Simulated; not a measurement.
# CaZrS3 (Pnma): how G0W0 depends on its starting point

One-shot GW is not self-consistent; how far does the start matter for CaZrS3 (Pnma)?

Program: an electronic-structure code. Level of theory: G0W0 on several functionals, plane waves, PAW. Results are calculated unless marked as measured.

Report form: the programs' logs are mostly left out.

In doubt: masses and optical values from hybrid runs of this build are listed as unsure (steps 3, 4), which bears on the screening that GW takes from such a start.

**1. The structure**

The structure is orthorhombic, space group Pnma (No. 62). Conventional cell: a = 7.082 Å, b = 9.662 Å, c = 6.588 Å, α = 90.00°, β = 90.00°, γ = 90.00°. Ca has 8 S at 2.83 to 3.42 Å nearest. Nearest to Zr lie 6 S at 2.56 to 2.58 Å. Nearest to S lie 2 Zr at 2.56 to 2.58 Å and 3 Ca at 2.87 to 3.42 Å. Nearest to S lie 2 Zr at 2.56 Å and 2 Ca at 2.83 to 2.84 Å. Farther neighbours and most contacts between anions are not listed.

The cell and positions are those that the Materials Project relaxed with its own functionals (PBE, PBE+U or r2SCAN), kept fixed. The default PAW set here is soft_2. Its files were made with PBE.

**2. G0W0 on LDA**

Now the one-shot GW correction: screening in the RPA, then the self-energy of the levels asked for.

This step: G0W0 on LDA, plane waves, PAW.

File input.yaml:

```yaml
crystal:
  lattice:
    - [7.082334, 0.0, 0.0]
    - [0.0, 9.662054, 0.0]
    - [0.0, 0.0, 6.5877]
  atoms:
    - { symbol: Ca, position: [0.09278, 0.25, 0.033387] }
    - { symbol: Ca, position: [0.40722, 0.75, 0.533387] }
    - { symbol: Ca, position: [0.59278, 0.25, 0.466613] }
    - { symbol: Ca, position: [0.90722, 0.75, 0.966613] }
    - { symbol: Zr, position: [0.0, 0.0, 0.5] }
    - { symbol: Zr, position: [0.5, 0.0, 0.0] }
    - { symbol: Zr, position: [0.5, 0.5, 0.0] }
    - { symbol: Zr, position: [0.0, 0.5, 0.5] }
    - { symbol: S, position: [0.190566, 0.56411, 0.816615] }
    - { symbol: S, position: [0.309434, 0.43589, 0.316615] }
    - { symbol: S, position: [0.690566, 0.93589, 0.683385] }
    - { symbol: S, position: [0.809434, 0.06411, 0.183385] }
    - { symbol: S, position: [0.809434, 0.43589, 0.183385] }
    - { symbol: S, position: [0.690566, 0.56411, 0.683385] }
    - { symbol: S, position: [0.309434, 0.06411, 0.316615] }
    - { symbol: S, position: [0.190566, 0.93589, 0.816615] }
    - { symbol: S, position: [0.965508, 0.25, 0.625417] }
    - { symbol: S, position: [0.534492, 0.75, 0.125417] }
    - { symbol: S, position: [0.465508, 0.25, 0.874583] }
    - { symbol: S, position: [0.034492, 0.75, 0.374583] }
kpoints:
  mp_grid: { grid: [2, 2, 2] }
hamiltonian:
  xc: lda
scf:
  occupations: { method: fixed }
gw:
  n_empty_bands: 406
  ecut_chi: 54
  qp_bands: [v4, c4]
  qp_kpoints: band_edges
  screening: { model: contour_deformation }
```

The run is started by

```bash
> dft run input.yaml --threads 24 --pin off --max-ram 82944MiB --backend cuda --events-out ev --progress --plain --runs-dir out --devices 1 --max-vram 78GiB
```

Wall time 6.3 s (1 × NVIDIA GB200 (shared by 2 runs) with 24 threads of Arm Neoverse V2, shared host); peak memory 2.3 GiB; 19 s of CPU time.

This step gave:

```
bands summed                                 : 486
RPA ε∞ on this mesh (eigenvalues)            : 11.66, 12.03, 14.76
plane waves in the screening matrix          : 393
q-points in the mesh                         : 8
G0W0 gap on the mesh                         : 1.955 eV
k of the valence top                         : 0, 0, 0
k of the conduction bottom                   : 0, 0, 0
starting gap on the mesh                     : 1.092 eV
Z at the valence top                         : 0.7342
Z at the conduction bottom                   : 0.7381
least direct G0W0 gap on the computed points : 1.955 eV
```

The gap on the mesh goes from 1.09 eV to 1.95 eV, a correction of +0.86 eV. Between the two edge states, bare exchange in place of the xc potential would open the gap by 7.56 eV, and correlation takes back 6.69 eV.

**3. G0W0 on HSE06**

The same correction from a different start measures what one shot leaves open.

This step: G0W0 on HSE06, plane waves, PAW.

Changes to input.yaml since step 2:

```diff
@@ -29,3 +29,3 @@
 hamiltonian:
-  xc: lda
+  xc: hse06
 scf:
```

Wall time 32 s (1 × NVIDIA GB200 (shared by 2 runs) with 24 threads); peak memory 3.1 GiB; 2.1 min of CPU time.

This step gave:

```yaml
bands_summed: 486
rpa_eps_infinity_on_this_mesh_eigenvalues: 6.908, 7.048, 7.892
plane_waves_in_the_screening_matrix: 393
q_points_in_the_mesh: 8
g0w0_gap_on_the_mesh: 2.272 eV
k_of_the_valence_top: 0, 0, 0
k_of_the_conduction_bottom: 0, 0, 0
starting_gap_on_the_mesh: 2.016 eV
z_at_the_valence_top: 0.7744
z_at_the_conduction_bottom: 0.7773
least_direct_g0w0_gap_on_the_computed_points: 2.272 eV
```

Against the run with 2×2×2 mesh, 406 empty bands, screening to 54 eV on LDA, the gap moves by +0.32 eV, while the start moved by +0.92 eV.

**4. G0W0 on PBE0**

This step: G0W0 on PBE0, plane waves, PAW.

Changes to input.yaml since step 3:

```diff
@@ -29,3 +29,3 @@
 hamiltonian:
-  xc: hse06
+  xc: pbe0
 scf:
```

The job ended after 32 s (1 × NVIDIA GB200 (shared by 2 runs) with 24 threads; peak memory 3.3 GiB; 2.2 min of CPU time).

This step gave:

```yaml
bands_summed: 486
rpa_eps_infinity_on_this_mesh_eigenvalues: 5.987, 6.133, 6.700
plane_waves_in_the_screening_matrix: 393
g0w0_gap_on_the_mesh: 2.481 eV
k_of_the_valence_top: 0, 0, 0
k_of_the_conduction_bottom: 0, 0, 0
starting_gap_on_the_mesh: 2.691 eV
least_direct_g0w0_gap_on_the_computed_points: 2.481 eV
```

Against the run with 2×2×2 mesh, 406 empty bands, screening to 54 eV on HSE06, the gap moves by +0.21 eV, while the start moved by +0.68 eV.

**5. The starts together**

All on the 2×2×2 mesh with 406 empty bands and screening to 54 eV. Times are wall times on 1 × NVIDIA GB200 (shared by 2 runs) with 24 threads of Arm Neoverse V2, shared host, good to a factor of about two.

```csv
start,starting gap (eV),shift (eV),G0W0 gap (eV),RPA ε∞ (harmonic mean),"Z (valence, conduction)",time
LDA,1.09,+0.86,1.95,12.68,"0.73, 0.74",6.3 s
HSE06,2.02,+0.26,2.27,7.26,"0.77, 0.78",32 s
PBE0,2.69,−0.21,2.48,6.26,"0.79, 0.79",32 s
```

How the two edges are built up, in eV (the quasiparticle level is the starting level plus Σx plus Σc less Vxc):

```csv
run,edge,start,Σx,Σc,Vxc,Z,QP
LDA,valence top,6.74,-17.96,2.27,-15.77,0.73,6.82
LDA,conduction bottom,7.83,-9.96,-4.43,-15.33,0.74,8.78
HSE06,valence top,6.43,-18.07,2.21,-16.13,0.77,6.69
HSE06,conduction bottom,8.44,-9.53,-4.15,-14.20,0.78,8.97
PBE0,valence top,6.08,-18.09,2.12,-16.48,0.79,6.60
PBE0,conduction bottom,8.77,-9.50,-4.02,-13.82,0.79,9.08
```

For a hybrid start, Vxc holds its share of exact exchange.

**6. Outcome**

* G0W0@LDA: 1.95 eV (start 1.09 eV)
* G0W0@HSE06: 2.27 eV (start 2.02 eV)
* G0W0@PBE0: 2.48 eV (start 2.69 eV)
* known limits: not at the basis limit; no spin-orbit coupling; coarse k mesh

**Reading.** The starting gaps span 1.60 eV and the G0W0 gaps 0.53 eV. Between LDA and PBE0, 0.53 eV of the 1.60 eV survives, 33 %. PBE0 screens less than LDA (ε∞ 6.26 against 12.68). Of the 0.53 eV by which its G0W0 gap is higher, the correlation part gives +0.55 eV, and exchange with the one-particle terms, which follow the orbitals, −0.02 eV. On PBE0 the correction is negative: that start lies above its own G0W0 value. The smallest correction, −0.21 eV, is on PBE0, the start nearest to reproducing itself, though another is as near within the errors. Bands and cutoff are finite, so the gap is not at the basis limit. The miss can reach some tenths of an eV and take either sign; the mesh is an error of its own. The 2×2×2 mesh is coarse for this cell (its supercell is 13 Å along the shortest edge). The RPA ε∞ on it, from the LDA start, is 11.66, 12.03 and 14.76; such meshes misread the long-range screening, most where the gap is narrow. The program warns that the mesh is coarse for exact exchange, which bears on the hybrid start's gap. The many-body steps are scalar-relativistic: spin-orbit coupling is not in them.

[Paths, hosts, dates, memory and timing lines, banners, echoed tables and standing remarks are left out of the program output.]

[Logs are printed without paths, hosts, clocks, repeated set-up lines and the standing remarks that a program may print on its own settings, such as how far it seeks lower states.]

[Runs of the session that timed out or met a known fault of the program may be left out.]

[Cells called generated may have been cut or substituted from an entry of the Crystallography Open Database or the Materials Project.]

[Hosts, paths, dates, database ids (printed as entryN), source tags and the programs' standing remarks are cut or masked in the printed files.]
